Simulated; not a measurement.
A series of runs on SiC (Moissanite).

It takes space group P6_3mc (No. 186, hexagonal). The conventional cell has a = 3.081 Å, b = 3.081 Å, c = 15.125 Å, α = 90.00°, β = 90.00°, γ = 120.00°. Nearest to Si lie 4 C at 1.88 to 1.90 Å. Si has 4 C at 1.89 Å nearest. C has 4 Si at 1.88 to 1.89 Å nearest. Nearest to C lie 4 Si at 1.89 Å. Nearest to C lie 4 Si at 1.89 to 1.90 Å. Farther neighbours are not listed.

```cif
data_structure
_symmetry_space_group_name_H-M 'P 1'
_symmetry_Int_Tables_number 1
_cell_length_a 3.0810
_cell_length_b 3.0810
_cell_length_c 15.1248
_cell_angle_alpha 90.000
_cell_angle_beta 90.000
_cell_angle_gamma 120.000
_cell_volume 124.34
loop_
_atom_site_label
_atom_site_type_symbol
_atom_site_fract_x
_atom_site_fract_y
_atom_site_fract_z
_atom_site_occupancy
Si1 Si 0.00000 0.00000 0.00000 1
Si2 Si 0.00000 0.00000 0.50000 1
Si3 Si 0.33333 0.66667 0.16640 1
Si4 Si 0.66667 0.33333 0.66640 1
Si5 Si 0.66667 0.33333 0.33290 1
Si6 Si 0.33333 0.66667 0.83290 1
C7 C 0.33333 0.66667 0.04120 1
C8 C 0.66667 0.33333 0.54120 1
C9 C 0.66667 0.33333 0.20800 1
C10 C 0.33333 0.66667 0.70800 1
C11 C 0.00000 0.00000 0.37460 1
C12 C 0.00000 0.00000 0.87460 1
```

The cell and positions come from the Crystallography Open Database and are kept as given unless a step says otherwise.

Gaps on one mesh (6×6×2 mesh, 518 empty bands, screening to 150 eV, PAW set soft_1 files) as the start is changed. Program: an electronic-structure code.

```tsv
run	exact-exchange fraction	start gap (eV)	G0W0 gap (eV)
PBE	0	2.014	2.849
PBE with 40 % screened exact exchange	0.4	3.468	3.454
PBE with 50 % screened exact exchange	0.5	3.855	3.597
PBE with 60 % screened exact exchange	0.6	4.250	3.736
PBE with 75 % screened exact exchange	0.75	4.857	3.939
```

Question: Fit the last column against the exact-exchange fraction by a straight line and predict the withheld run, PBE with 10 % screened exact exchange (exact-exchange fraction = 0.1). How good is the prediction?

Least squares: the means are x = 0.45 and y = 3.515 eV; Σ(x − x̄)(y − ȳ) = 0.4675 and Σ(x − x̄)² = 0.32, so the slope is 1.461.

G0W0: 2.858 +1.4608 x eV, with an r.m.s. residual of 0.010 eV. It predicts 3.004 eV; the run gave 3.006 eV, a miss of +0.002 eV, 0 % of the range of the series. The miss is well under the scatter of the fit, which is partly luck.

The start's gap rises by 3.77 eV per unit and the G0W0 gap by 1.46 eV, 39 % of it: G0W0 removes part of the dependence on its start, not all.

Limits: not at the basis limit.

Wall times in the study that this comes from, which may hold more runs than are used here (G0W0, SiC, 12 atoms, k-mesh 6×6×2, cutoff 420 eV, 518 empty bands, screening cutoff 150 eV, contour deformation), all on 1 × NVIDIA H100 80GB HBM3 (shared by up to 6 runs) with 3 threads of AMD EPYC 7R13 (Zen 3), shared host:

| level | runs | wall time |
| --- | --- | --- |
| PBE | 1 | 34 s |
| screened hybrid | 5 | 79 s to 2.8 min each |

[Paths, hosts, dates, memory and timing lines, banners, echoed tables and standing remarks are left out of the program output.]

[Logs are printed without paths, hosts, clocks, repeated set-up lines and the standing remarks that a program may print on its own settings, such as how far it seeks lower states.]

[Runs of the session that timed out or met a known fault of the program may be left out.]

[Cells called generated may have been cut or substituted from an entry of the Crystallography Open Database or the Materials Project.]

[Hosts, paths, dates, database ids (printed as entryN), source tags and the programs' standing remarks are cut or masked in the printed files.]
